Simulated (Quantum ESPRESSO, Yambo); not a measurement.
Two runs on SnTe (Fm-3m).

The database entry behind the starting cell differs from later determinations by our own check (about 0.3 % short), so it need not match the best structure at ambient conditions.

```xyz
2
Lattice="0.0000 3.1508 3.1508 3.1508 0.0000 3.1508 3.1508 3.1508 0.0000" Properties=species:S:1:pos:R:3 pbc="T T T"
Sn    0.0000    0.0000    0.0000
Te    3.1508    3.1508    3.1508
```

The cell and positions come from the Crystallography Open Database and are kept as given unless a step says otherwise. Spin-orbit coupling is left out unless a run names it.

The first (Yambo, G0W0 on PBE, norm-conserving files, 4×4×4 mesh, 115 bands, screening to 149.7 eV, Godby-Needs plasmon pole) moved the gap on the mesh from 0.09 eV to 0.20 eV.

Question: What gap does the second give (Yambo, evGW0 on PBE, norm-conserving files, 4×4×4 mesh, 115 bands, screening to 149.7 eV, Godby-Needs plasmon pole, carried to self-consistency)?

0.20 eV, that is +0.004 eV from the first. Updating the levels in G widens the gap a little.

The 4×4×4 mesh is coarse for this cell, which bears on the long-range parts of exchange and screening.

With atoms this heavy and so narrow a gap, spin-orbit coupling can invert the bands. These scalar-relativistic gaps are then model values, not to be set against experiment, and a spin-orbit change taken from DFT can't simply be added.

Measured cost of this study's runs, whether or not they are used above (PBE, SnTe, 2 atoms, cutoff 88 Ry), all on 4 MPI ranks of Intel Xeon 6975P-C (Granite Rapids), shared host:

| program | run | k-mesh | bands | wall time |
| --- | --- | --- | --- | --- |
| Quantum ESPRESSO's pw.x | SCF | 6×6×6 | – | 17 s |
| Quantum ESPRESSO's pw.x | states at fixed density | 4×4×4 | 115 | 14 s |

Each time is that of one step. Some steps read the files of earlier runs, which need not all be listed here.

[Paths, hosts, dates, memory and timing lines, banners, echoed tables and standing remarks are left out of the program output.]

[Logs are printed without paths, hosts, clocks, repeated set-up lines and the standing remarks that a program may print on its own settings, such as how far it seeks lower states.]

[Runs of the session that timed out or met a known fault of the program may be left out.]

[Hosts, paths, dates, database ids (printed as entryN), source tags and the programs' standing remarks are cut or masked in the printed files.]

[This study's Quantum ESPRESSO runs used version 7.5.]
